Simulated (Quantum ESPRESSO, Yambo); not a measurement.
An input for Quantum ESPRESSO 7.5 (TlBr (Pm-3m)):

```
&control
  calculation = 'nscf'
  prefix = 'x'
  outdir = 'o'
  pseudo_dir = 'pseudo'
/
&system
  ibrav = 0
  nat = 2
  ntyp = 2
  ecutwfc = 54.0
  nbnd = 350
  force_symmorphic = .true.
  noncolin = .true.
  lspinorb = .true.
/
&electrons
  conv_thr = 1e-9
  electron_maxstep = 80
  diago_full_acc = .true.
  diago_thr_init = 5e-6
/
ATOMIC_SPECIES
  Tl 204.38 Tl.upf
  Br 79.904 Br.upf
CELL_PARAMETERS angstrom
  3.9800000000 0.0000000000 0.0000000000
  0.0000000000 3.9800000000 0.0000000000
  0.0000000000 0.0000000000 3.9800000000
ATOMIC_POSITIONS crystal
  Tl 0.0000000000 0.0000000000 0.0000000000
  Br 0.5000000000 0.5000000000 0.5000000000
K_POINTS automatic
  4 4 4 0 0 0
```

```sh
OMP_NUM_THREADS=1 mpirun -n 4 pw.x -nk 4 -in pw.in > pw.out
```

How long will it take on 4 MPI ranks of Arm Neoverse V1, shared host, and how much memory?

It took 93 s; on shared hardware allow 46 s to 3.1 min. Peak host memory was 0.91 GiB.

[Paths, hosts, dates, memory and timing lines, banners, echoed tables and standing remarks are left out of the program output.]

[Logs are printed without paths, hosts, clocks, repeated set-up lines and the standing remarks that a program may print on its own settings, such as how far it seeks lower states.]

[Runs of the session that timed out or met a known fault of the program may be left out.]

[Hosts, paths, dates, database ids (printed as entryN), source tags and the programs' standing remarks are cut or masked in the printed files.]
